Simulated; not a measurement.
# Collinear magnetic orders of hypothetical GdCuN2

A self-consistent run ends on one state, which hangs on the start. Several orders of hypothetical GdCuN2 are therefore started and their energies compared.

Calculated with an electronic-structure code; PBE with U = 6 eV on Cu d and U = 6 eV on Gd f; plane-wave spin-polarised DFT, collinear, default PAW files, relaxation of atoms and cell.

### Step 1. The starting structure

The structure is orthorhombic, space group Amm2 (No. 38). Conventional cell: a = 3.650 Å, b = 4.545 Å, c = 5.981 Å, α = 90.00°, β = 90.00°, γ = 90.00°. Nearest to Gd lie 8 N at 2.62 to 2.71 Å. Cu has 4 N at 1.94 to 1.98 Å nearest. Nearest to N lie 1 N at 1.41 Å and 2 Cu at 1.94 to 1.98 Å and 4 Gd at 2.62 to 2.71 Å. invented: TbFeC2 (Amm2) with Cu for Fe, Gd for Tb, N for C. Farther neighbours and most contacts between anions are not listed.

Coordinates:

```
Gd Cu N
1.0
     3.64955    0.00000    0.00000
     0.00000    2.27232    2.99071
     0.00000   -2.27232    2.99071
Gd Cu N
1 1 2
Direct
  0.00000 0.99161 0.99161
  0.50000 0.39157 0.39157
  0.50000 0.54588 0.85593
  0.50000 0.85593 0.54588
```

### Step 2. Coarse relaxation

Lattice and positions are set free, within the symmetry that the program keeps.

Input file input.yaml:

```yaml
crystal:
  lattice:
    - [3.649553, 0.0, 0.0]
    - [0.0, 2.272325, 2.990709]
    - [0.0, -2.272325, 2.990709]
  atoms:
    - { symbol: Gd, position: [0.0, 0.99161469, 0.99161469], spin: 7.0 }
    - { symbol: Cu, position: [0.5, 0.39157178, 0.39157178], spin: 1.0 }
    - { symbol: "N", position: [0.5, 0.54588072, 0.85593272] }
    - { symbol: "N", position: [0.5, 0.85593272, 0.54588072] }
magnetization:
  spin_polarized: true
kpoints:
  mp_grid: { grid: [6, 6, 6] }
hamiltonian:
  xc: pbe
  hubbard:
    sites:
      - { species: Cu, l: d, u_eff: 6.0 }
      - { species: Gd, l: f, u_eff: 6.0 }
scf:
  occupations: { method: fermi_dirac, width: 0.02 }
  lower_state_search: "off"
relax:
  adjacent_minimum: "off"
  f_tol: 0.05
  max_steps: 40
  cell: { stress_tol: 0.5 }
```

The run is started by

```
$ dft run input.yaml --threads 2 --pin off --max-ram 5120MiB --backend cpu --events-out ev --progress --plain --runs-dir out
```

Numbers of over 12 decimals in the logs are rounded to 6 here.

The program printed:

```text
Gd: projections on atomic orbitals take those of the free atom [Kr 4d10] 4f7 5s2 5p6 5d1 6s2, of charge +0.00 (hamiltonian.pseudopotentials.projection_atoms); the dataset's partial waves leave at most 2.5e-4 of an orbital's norm unspanned inside its sphere
Cu: projections on atomic orbitals take those of the free atom [Ne] 3s2 3p6 3d10 4s1, of charge +0.00 (hamiltonian.pseudopotentials.projection_atoms); the dataset's partial waves leave at most 2.0e-6 of an orbital's norm unspanned inside its sphere
N: projections on atomic orbitals take those of the free atom [He] 2s2 2p3, of charge +0.00 (hamiltonian.pseudopotentials.projection_atoms); the dataset's partial waves leave at most 9.3e-9 of an orbital's norm unspanned inside its sphere
Engine: dft, aarch64-unknown-linux-gnu
Pseudopotentials: kind: paw
Pseudopotential: Gd, paw, valence charge 18, recommended cutoff 420 eV (normal), Gd.paw
Pseudopotential: Cu, paw, valence charge 19, recommended cutoff 420 eV (normal), Cu.paw
Pseudopotential: N, paw, valence charge 5, recommended cutoff 420 eV (normal), N.paw
Functional definition: PBE
  parameter kappa = 0.804
  parameter beta = 0.066725
  exchange = pbe_x(kappa = kappa, mu = beta*pi^2/3)
  correlation = pbe_c(beta = beta)
Crystal: 4 atoms, lattice volume = 49.604 Å³
Basis set: ecut = 420 eV, 975 PW (Γ), exchange–correlation on 50×54×54 points (8 copies of the dense FFT grid, shifted against one another)
Bands: 33, of which v1, the nominal top of the filled ones, is band 24 counted from 1 (23 counted from 0)
Symmetry: 4 space group operations
Space group: Amm2 (ITA 38), of the structure as read, at distance tolerance 3.7e-5 Å
Magnetic group: BNS 38.187 (UNI 285), of the structure as read, at distance tolerance 3.7e-5 Å
k-points: 52 of 216 (time reversal used)
Non-local potential: Gd, projectors of the file, l = 0: 3, l = 1: 2, l = 2: 2, l = 3: 3
Non-local potential: Cu, projectors of the file, l = 0: 3, l = 1: 2, l = 2: 3, l = 3: 1
Non-local potential: N, projectors of the file, l = 0: 2, l = 1: 2, l = 2: 1
PAW form: soft (Blöchl's): semilocal exchange-correlation on the pseudo side does not see the compensation charge
PAW one-centre angular grid: Gd, 590 points (default); XC on 64 Gauss nodes
PAW one-centre angular grid: Cu, 590 points (default); XC on 64 Gauss nodes
PAW one-centre angular grid: N, 110 points (default); XC on 64 Gauss nodes
Initial density: superposition of atomic densities (chi_scale 0.1, normalization cell, long waves kept (reshape's long-wave potential 0.00 eV rms))
Starting moments: Σ|m| = 8 μB on 2 of 4 sites
Initial wavefunctions: pseudopotential atomic-orbital guess
Functional: x = pbe(κ = 0.804, μ = 0.219515), c = pbe(β = 0.066725)
SCF iter   1: F=—  HF=-16722.905445 eV  |F-HF|=—  |Δ(HF+E_count)|=         —  Δρ=2.54e-1 (↑2.54e-1 ↓1.57e-1)  dr2=3.68e1  dr2_m=1.23e1  M=7.151 μB ∫|m|=7.226 μB  β_m=0.30  ethr=3.10e-3  ⟨swp⟩=5.1  Hψ=11687  notcnv=0
preconditioner: auto → Kerker (q_TF=auto, 2.704 Å⁻¹)  [metal: Δε(μ)=0.002 eV  Ē_g=11.496 eV  σ=0.020 eV  W_gap=0.02  n_scr=16 (ndim 8)  ℏωp=32.1 eV  f_vac=0.000  D(μ)=18.51/eV (n_scr^D=450)]
spin=Collinear: Kerker preconditioning applied to the charge; magnetization (m = ρ↑ − ρ↓) channel mixes plain (no charge-response kernel on spin).
SCF iter   2: F=—  HF=-16723.489739 eV  |F-HF|=—  |Δ(HF+E_count)|=   5.84e-1  Δρ=2.20e-1 (↑1.41e-1 ↓2.20e-1)  dr2=2.72e0  dr2_m=1.43e1  M=7.458 μB ∫|m|=7.634 μB  β_m=0.30  ethr=3.10e-3  ⟨swp⟩=3.5  Hψ=8833  notcnv=0  defer=146
SCF iter   3: F=—  HF=-16723.009346 eV  |F-HF|=—  |Δ(HF+E_count)|=   4.80e-1  Δρ=1.47e-1 (↑1.14e-1 ↓1.47e-1)  dr2=6.73e-1  dr2_m=7.57e0  M=7.465 μB ∫|m|=7.620 μB  β_m=0.30  ethr=3.10e-3  ⟨swp⟩=2.7  Hψ=7925  notcnv=0  defer=230
[...]
relax step   8: F+E_penalty+E_count = -16724.40497850 eV  Δ(F+E_penalty+E_count) = -2.605e-2 eV  max|allowed force component| = 1.640e-2 eV/Å  Δτ_max = 0.0000 Å  P = +0.788 GPa  Ω = 51.393 Å³  stress off target by 2.00e0 GPa  SCF on the basis re-selected at this cell (its energy is not comparable with the rows above)  (7 SCF iters)
relax step  10: F+E_penalty+E_count = -16724.40279384 eV  Δ(F+E_penalty+E_count) = +3.513e-3 eV  max|allowed force component| = 8.473e-2 eV/Å  Δτ_max = 0.1221 Å  P = +1.931 GPa  Ω = 52.774 Å³  energy of the carried Pulay correction = -5.428e-3 eV  (10 SCF iters, dr2 threshold 4.00e-7 eV, accepted)
relax step  12: F+E_penalty+E_count = -16724.40832071 eV  Δ(F+E_penalty+E_count) = -5.527e-3 eV  max|allowed force component| = 4.102e-2 eV/Å  Δτ_max = 0.0194 Å  P = -0.123 GPa  Ω = 53.242 Å³  energy of the carried Pulay correction = -6.722e-3 eV  (12 SCF iters, accepted)
relax step  14: F+E_penalty+E_count = -16724.41786256 eV  Δ(F+E_penalty+E_count) = -6.626e-3 eV  max|allowed force component| = 6.634e-3 eV/Å  Δτ_max = 0.0000 Å  P = +0.060 GPa  Ω = 52.849 Å³  stress off target by 1.80e-1 GPa  SCF on the basis re-selected at this cell (its energy is not comparable with the rows above)  (7 SCF iters)
basis re-selected at this cell: Δ(F+E_penalty+E_count) = -6.626e-3 eV, ΔP = +0.050 GPa vs the last step (what re-selecting the basis moved, of the pressure what is left beyond the Pulay correction that the steps carried, after the strain that the cell walked since its last selection, with what the two solves' SCF thresholds leave and, on support functions, any second-order correction that the steps lacked; it is no measure of the basis error at this ecutwfc). The dense FFT grid was sized anew with the basis: this SCF ran on 25×30×30 points, the steps before it on 24×27×27, so part of this shift can come from that change (see relax.cell in the input reference). [rest of the remark cut]
SCF converged after 7 iterations
Magnetization: 7.0734 μB (27.0367 up, 19.9633 down)
Absolute magnetization: 7.2830 μB (∫|ρ↑−ρ↓|, with the PAW one-centre terms)
Spin contamination: 0.0271 ħ² per cell (⟨S²⟩ above its minimum at these occupations)
Per-site moments (μB) at R_I (Å): [(6.952870, 1.035803), (-0.00320556, 0.826187), (-0.031666, 0.592630), (-0.031666, 0.592630)]
Free energy (F): -16724.417863 eV
Harris-Foulkes:  -16724.417863 eV  (|F-HF|=6.40e-10)
Internal energy: -16724.415866 eV  (E = F + TS)
E sigma→0 (E₀):  -16724.416864 eV
Entropy (-TS):   -0.001997 eV (-0.499 meV/atom)
Fermi energy:    14.598146 eV
--- Per-component energies (eV) ---
  E_band       = -392.356066
  E_kinetic    = 963.983315
  E_local      = -7145.748880  (includes V_loc(G=0)·N_el)
  E_nonlocal   = 777.471009
  E_hartree    = 3093.407979
  E_xc         = -442.843266
  E_vxc        = -521.052953  (∫ρ·V_xc dr)
  E_hubbard    = 0.903215  (on-site DFT+U / exact-exchange correction)
  E_vhub       = -48.508331  (the Hubbard potential's part of the band-sum identity)
  E_paw        = -8372.262917  (= ΣΔE_a)
  E_vpaw       = -605.319252  (= ΣTr[D̂ρ^β])
  E_aug_tail   = 0.000474  (compensation charges beyond the density's cutoff)
  E_ewald      = -5599.326795
  E_smearing   = -0.001997  (= −TS)
  E_closure    = -0.000000  (closes the sum)
  Σ components = -16724.417863   (vs F -16724.417863, Δ=0.00e0)
--- Forces (eV/Å), atoms counted from 1 ---
  atom   1  Gd     0.00000000    -0.00000000    -0.00663952
  atom   2  Cu    -0.00000000     0.00000000     0.00004505
  atom   3  N      0.00000000    -0.00508143     0.00328672
  atom   4  N      0.00000000     0.00508143     0.00328672
  max |Σ_I F_I| component: 2.10e-5 eV/Å
--- Stress (GPa, compression-positive) ---
       -0.015625      -0.000000       0.000000
       -0.000000       0.016988      -0.000000
        0.000000      -0.000000       0.179647
  P = ⅓ Tr σ = 0.0603 GPa (0.603 kbar)
Occupation matrices written to <dir>
--- Relaxed structure (12 steps of the walk, 11 accepted, 2 SCFs on fresh bases) ---
  F+E_penalty+E_count = -16724.41786256 eV   max|allowed force component| = 6.634e-3 eV/Å   (the final SCF, on the basis selected at the relaxed cell)
  cell:  # Å, volume = 52.8492 Å³
    - [3.593146, 0.0, 0.0]
    - [0.0, 2.142987, 3.431736]
    - [0.0, -2.142987, 3.431736]
  atoms:
    - { symbol: Gd, position: [0, 1.033105, 1.033105] }
    - { symbol: Cu, position: [0.500000, 0.387375, 0.387375] }
    - { symbol: N, position: [0.500000, 0.514658, 0.849862] }
    - { symbol: N, position: [0.500000, 0.849862, 0.514658] }
```

Elapsed: 3.2 min, on 2 threads of Arm Neoverse V1, shared host; peak memory 0.56 GiB.

Relaxation path:

| step | energy less that of the first step (eV) | largest force component (eV/Å) | pressure (GPa) | volume (Å³) |
| --- | --- | --- | --- | --- |
| 1 | 0.0000 | 1.0874 | 9.40 | 49.60 |
| 2 | -0.2293 | 0.9615 | 5.74 | 50.11 |
| 3 | -0.2998 | 0.5326 | 0.94 | 50.97 |
| 4 | -0.3235 | 0.1287 | -0.08 | 51.14 |
| 5 | -0.3265 | 0.1248 | -0.09 | 51.17 |
| 6 | -0.3316 | 0.0885 | -0.04 | 51.25 |
| 7 | -0.3349 | 0.0159 | 0.17 | 51.39 |
| 8* | -0.3609 | 0.0164 | 0.79 | 51.39 |
| 9 | -0.3623 | 0.0240 | 0.50 | 51.70 |
| 10 | -0.3588 | 0.0847 | 1.93 | 52.77 |
| 11 | -0.3451 | 0.1359 | -3.39 | 54.07 |
| 12 | -0.3643 | 0.0410 | -0.12 | 53.24 |
| 13 | -0.3672 | 0.0071 | 0.01 | 52.85 |
| 14* | -0.3738 | 0.0066 | 0.06 | 52.85 |

Relaxation steps marked * repeat the geometry before them on a plane-wave basis chosen anew for their cell, so energy and pressure can jump there. Relaxation step 11 was tried and not accepted.

The run keeps the 4 symmetry operations that it works with, so distortions that break them were not tested.

| cell as run | before | after | change |
| --- | --- | --- | --- |
| a (Å) | 3.650 | 3.593 | -1.5 % |
| b (Å) | 3.756 | 4.046 | +7.7 % |
| c (Å) | 3.756 | 4.046 | +7.7 % |
| α (°) | 74.45 | 63.97 | -14.1 % |
| volume (Å³/atom) | 12.40 | 13.21 | +6.5 % |

The atoms that moved most (Å, as changes of fractional coordinates times the final cell):

| atom | dx | dy | dz | length |
| --- | --- | --- | --- | --- |
| Gd1 | 0.000 | 0.000 | 0.285 | 0.285 |
| N3 | 0.000 | -0.054 | -0.128 | 0.139 |
| N4 | 0.000 | 0.054 | -0.128 | 0.139 |
| Cu2 | 0.000 | 0.000 | -0.029 | 0.029 |

Final coordinates:

```xyz
4
Lattice="3.5931 0.0000 0.0000 0.0000 2.1430 3.4317 0.0000 -2.1430 3.4317" Properties=species:S:1:pos:R:3 pbc="T T T"
Gd    0.0000    0.0000    7.0907
Cu    1.7966    0.0000    2.6587
N     1.7966   -0.7183    4.6827
N     1.7966    0.7183    4.6827
```

The relaxation ends with a largest force component of 0.0066 eV/Å and a pressure of 0.06 GPa.

### Step 3. Relaxing the structure

This relaxation starts from the cell in which the run before ended, with a plane-wave basis chosen for that cell.

input.yaml, the sections that differ from step 2:

```yaml
crystal:
  lattice:
    - [3.59314576, 0.0, 0.0]
    - [0.0, 2.14298684, 3.43173645]
    - [0.0, -2.14298684, 3.43173645]
  atoms:
    - { symbol: Gd, position: [0.0, 0.03310476, 0.03310476], spin: 7.0 }
    - { symbol: Cu, position: [0.5, 0.3873749, 0.3873749], spin: 1.0 }
    - { symbol: "N", position: [0.5, 0.5146578, 0.84986245] }
    - { symbol: "N", position: [0.5, 0.84986245, 0.5146578] }
kpoints:
  mp_grid: { grid: [8, 8, 8] }
relax:
  adjacent_minimum: "off"
  f_tol: 0.01
  max_steps: 60
  cell: {}
# magnetization, hamiltonian, scf: as in step 2
```

The program printed:

```text
[...]
Crystal: 4 atoms, lattice volume = 52.849 Å³
Basis set: ecut = 420 eV, 1025 PW (Γ), exchange–correlation on 50×60×60 points (8 copies of the dense FFT grid, shifted against one another)
Bands: 33, of which v1, the nominal top of the filled ones, is band 24 counted from 1 (23 counted from 0)
Symmetry: 4 space group operations
[...]
k-points: 105 of 512 (time reversal used)
[...]
Starting moments: Σ|m| = 8 μB on 2 of 4 sites
[...]
SCF iter   1: F=—  HF=-16722.969464 eV  |F-HF|=—  |Δ(HF+E_count)|=         —  Δρ=2.40e-1 (↑2.40e-1 ↓1.67e-1)  dr2=2.17e1  dr2_m=1.60e1  M=7.319 μB ∫|m|=7.422 μB  β_m=0.30  ethr=3.10e-3  ⟨swp⟩=5.1  Hψ=23985  notcnv=0
[...]
SCF iter  16: F=-16724.423841 eV  HF=-16724.423841 eV  |F-HF|=1.84e-9  |Δ(HF+E_count)|=   5.43e-8  Δρ=3.27e-6 (↑3.03e-6 ↓3.27e-6)  dr2=1.71e-8  dr2_m=1.51e-9  M=7.071 μB ∫|m|=7.306 μB  ethr=2.13e-10  ⟨swp⟩=3.1  Hψ=24633  notcnv=0
SCF 1 converged in 16 iterations: F = -16724.423841 eV  dr2 = 1.71e-8
[...]
relax step   1: F+E_penalty+E_count = -16724.42384067 eV  Δ(F+E_penalty+E_count) = +0.000e0 eV  max|allowed force component| = 8.485e-2 eV/Å  Δτ_max = 0.0000 Å  P = +0.124 GPa  Ω = 52.849 Å³  (16 SCF iters, dr2 threshold 1.00e-7 eV, accepted)
[...]
relax step   2: F+E_penalty+E_count = -16724.42391309 eV  Δ(F+E_penalty+E_count) = -7.242e-5 eV  max|allowed force component| = 4.862e-2 eV/Å  Δτ_max = 0.0068 Å  P = +0.117 GPa  Ω = 52.903 Å³  energy of the carried Pulay correction = -1.302e-4 eV  (6 SCF iters, dr2 threshold 4.00e-7 eV, accepted)
[...]
relax step   4: F+E_penalty+E_count = -16724.42391034 eV  Δ(F+E_penalty+E_count) = +9.788e-5 eV  max|allowed force component| = 6.827e-3 eV/Å  Δτ_max = 0.0013 Å  P = -0.047 GPa  Ω = 52.988 Å³  energy of the carried Pulay correction = -3.369e-4 eV  (6 SCF iters, dr2 threshold 4.50e-8 eV, accepted)
[...]
relax step   6: F+E_penalty+E_count = -16724.42429668 eV  Δ(F+E_penalty+E_count) = -3.287e-4 eV  max|allowed force component| = 5.125e-3 eV/Å  Δτ_max = 0.0000 Å  P = +0.033 GPa  Ω = 52.965 Å³  stress off target by 9.85e-2 GPa  SCF on the basis re-selected at this cell (its energy is not comparable with the rows above)  (6 SCF iters)
[...]
relax step   8: F+E_penalty+E_count = -16724.42432608 eV  Δ(F+E_penalty+E_count) = -1.556e-4 eV  max|allowed force component| = 3.917e-3 eV/Å  Δτ_max = 0.0000 Å  P = +0.007 GPa  Ω = 53.018 Å³  stress off target by 3.94e-2 GPa  SCF on the basis re-selected at this cell (its energy is not comparable with the rows above)  (7 SCF iters)
[...]
SCF converged after 7 iterations
Magnetization: 7.0656 μB (27.0328 up, 19.9672 down)
Absolute magnetization: 7.3108 μB (∫|ρ↑−ρ↓|, with the PAW one-centre terms)
[...]
Per-site moments (μB) at R_I (Å): [(6.952460, 1.032760), (-0.00836311, 0.827947), (-0.036070, 0.593947), (-0.036070, 0.593947)]
Free energy (F): -16724.424326 eV
[...]
Internal energy: -16724.423450 eV  (E = F + TS)
E sigma→0 (E₀):  -16724.423888 eV
Entropy (-TS):   -0.000876 eV (-0.219 meV/atom)
Fermi energy:    14.518723 eV
[...]
--- Forces (eV/Å), atoms counted from 1 ---
  atom   1  Gd     0.00000000     0.00000000     0.00099542
  atom   2  Cu     0.00000000    -0.00000000    -0.00391686
  atom   3  N      0.00000000     0.00343804     0.00146064
  atom   4  N      0.00000000    -0.00343804     0.00146064
  max |Σ_I F_I| component: 1.70e-7 eV/Å
--- Stress (GPa, compression-positive) ---
        0.026626      -0.000000       0.000000
       -0.000000      -0.039445      -0.000000
        0.000000      -0.000000       0.033034
  P = ⅓ Tr σ = 0.0067 GPa (0.067 kbar)
Occupation matrices written to <dir>
--- Relaxed structure (6 steps of the walk, 6 accepted, 2 SCFs on fresh bases) ---
[...]
cell:  # Å, volume = 53.0185 Å³
    - [3.598246, 0, 0]
    - [0, 2.139694, 3.443141]
    - [0, -2.139694, 3.443141]
  atoms:
    - { symbol: Gd, position: [0, 0.034975, 0.034975] }
    - { symbol: Cu, position: [0.500000, 0.387361, 0.387361] }
    - { symbol: N, position: [0.500000, 0.513099, 0.849565] }
    - { symbol: N, position: [0.500000, 0.849565, 0.513099] }
```

It took 3.1 min on 2 threads; peak memory 0.75 GiB; 6.1 min of CPU time.

Step by step:

| step | energy less that of the first step (eV) | largest force component (eV/Å) | pressure (GPa) | volume (Å³) |
| --- | --- | --- | --- | --- |
| 1 | 0.0000 | 0.0849 | 0.12 | 52.85 |
| 2 | -0.0001 | 0.0486 | 0.12 | 52.90 |
| 3 | -0.0002 | 0.0203 | 0.07 | 52.93 |
| 4 | -0.0001 | 0.0068 | -0.05 | 52.99 |
| 5 | -0.0001 | 0.0050 | 0.02 | 52.97 |
| 6* | -0.0005 | 0.0051 | 0.03 | 52.97 |
| 7 | -0.0003 | 0.0040 | 0.00 | 53.02 |
| 8* | -0.0005 | 0.0039 | 0.01 | 53.02 |

Relaxation steps marked * repeat the geometry before them on a plane-wave basis chosen anew for their cell, so energy and pressure can jump there.

The run keeps the 4 symmetry operations that it works with, so distortions that break them were not tested.

| conventional cell, symmetrised | before | after | change |
| --- | --- | --- | --- |
| a (Å) | 3.593 | 3.598 | +0.1 % |
| b (Å) | 4.286 | 4.279 | -0.2 % |
| c (Å) | 6.863 | 6.886 | +0.3 % |
| volume (Å³/atom) | 13.21 | 13.25 | +0.3 % |

The atoms that moved most (Å, as changes of fractional coordinates times the final cell):

| atom | dx | dy | dz | length |
| --- | --- | --- | --- | --- |
| Gd1 | 0.000 | 0.000 | 0.013 | 0.013 |
| N3 | 0.000 | -0.003 | -0.006 | 0.007 |
| N4 | 0.000 | 0.003 | -0.006 | 0.007 |

The relaxed structure:

```xyz
4
Lattice="3.5982 0.0000 0.0000 0.0000 2.1397 3.4431 0.0000 -2.1397 3.4431" Properties=species:S:1:pos:R:3 pbc="T T T"
Gd    0.0000    0.0000    0.2409
Cu    1.7991    0.0000    2.6675
N     1.7991   -0.7199    4.6918
N     1.7991    0.7199    4.6918
```

The cell grew by 0.3 % in volume. From the first step to the last the energy fell by 0.000 eV, across changes of basis, and the largest move was 0.013 Å (Gd1).

### Step 4. Start 1: ferro ++

The first start has every moment pointing the same way.

input.yaml, the sections that differ from step 3:

```yaml
crystal:
  lattice:
    - [3.59824564, 0.0, 0.0]
    - [0.0, 2.13969395, 3.4431405]
    - [0.0, -2.13969395, 3.4431405]
  atoms:
    - { symbol: Gd, position: [0.0, 0.03497541, 0.03497541], spin: 7.0 }
    - { symbol: Cu, position: [0.5, 0.3873608, 0.3873608], spin: 1.0 }
    - { symbol: "N", position: [0.5, 0.51309859, 0.84956511] }
    - { symbol: "N", position: [0.5, 0.84956511, 0.51309859] }
scf:
  occupations: { method: fermi_dirac, width: 0.02 }
checkpoint:
  write: ground.run
  compress: false
  write_wavefunctions: false
  write_every: 100000
# magnetization, kpoints, hamiltonian: as in step 3
# relax: removed
```

The program printed:

```text
[...]
Crystal: 4 atoms, lattice volume = 53.018 Å³
Basis set: ecut = 420 eV, 1025 PW (Γ)
Bands: 33, of which v1, the nominal top of the filled ones, is band 24 counted from 1 (23 counted from 0)
Symmetry: 4 space group operations
[...]
k-points: 105 of 512 (time reversal used)
[...]
Starting moments: Σ|m| = 8 μB on 2 of 4 sites
[...]
SCF iter   1: F=—  HF=-16725.881361 eV  |F-HF|=—  |Δ(HF+E_count)|=         —  Δρ=8.67e-2 (↑8.27e-2 ↓8.67e-2)  dr2=1.31e1  dr2_m=2.55e-1  M=7.341 μB ∫|m|=7.432 μB  β_m=0.30  ethr=3.10e-3  ⟨swp⟩=5.2  Hψ=23905  notcnv=0
[...]
SCF iter  14: F=-16724.424323 eV  HF=-16724.424323 eV  |F-HF|=9.89e-9  |Δ(HF+E_count)|=   1.40e-8  Δρ=2.03e-6 (↑2.03e-6 ↓2.01e-6)  dr2=1.05e-8  dr2_m=2.23e-10  M=7.066 μB ∫|m|=7.307 μB  ethr=2.13e-10  ⟨swp⟩=1.5  Hψ=18215  notcnv=0
SCF 1 converged in 14 iterations: F = -16724.424323 eV  dr2 = 1.05e-8
[...]
SCF converged after 14 iterations
Magnetization: 7.0656 μB (27.0328 up, 19.9672 down)
Absolute magnetization: 7.3109 μB (∫|ρ↑−ρ↓|, with the PAW one-centre terms)
[...]
Per-site moments (μB) at R_I (Å): [(6.952462, 1.032760), (-0.00836413, 0.827947), (-0.036071, 0.593947), (-0.036071, 0.593947)]
Free energy (F): -16724.424323 eV
[...]
Internal energy: -16724.423447 eV  (E = F + TS)
E sigma→0 (E₀):  -16724.423885 eV
Entropy (-TS):   -0.000876 eV (-0.219 meV/atom)
Fermi energy:    14.518735 eV
[...]
Occupation matrices written to <dir>
```

It took 37 s on 2 threads; peak memory 0.69 GiB; 71 s of CPU time.

The column dr2 measures how far the density is from self-consistency, as an energy; F and HF (Harris–Foulkes) agree once it is small.

Site moment by atom:

| atom | site moment (μB) |
| --- | --- |
| Gd1 | 6.95 |
| Cu2 | -0.01 |
| N3 | -0.04 |
| N4 | -0.04 |

The run ends ferromagnetic, with moments up to 6.95 μB; some typed moments fell under 0.15 μB.

(Part 1 of 2 ends here.)

[Logs and program files are shortened in this print: banners, set-up blocks, solver, clock and traceback lines can be left out without a mark of their own.]

[Logs are printed without paths, hosts, clocks, repeated set-up lines and the standing remarks that a program may print on its own settings, such as how far it seeks lower states.]

[Hosts, paths, dates, database ids (printed as entryN), source tags and the programs' standing remarks are cut or masked in the printed files.]

[Where a cell is said to come from a database of computed structures, the database is the Materials Project.]
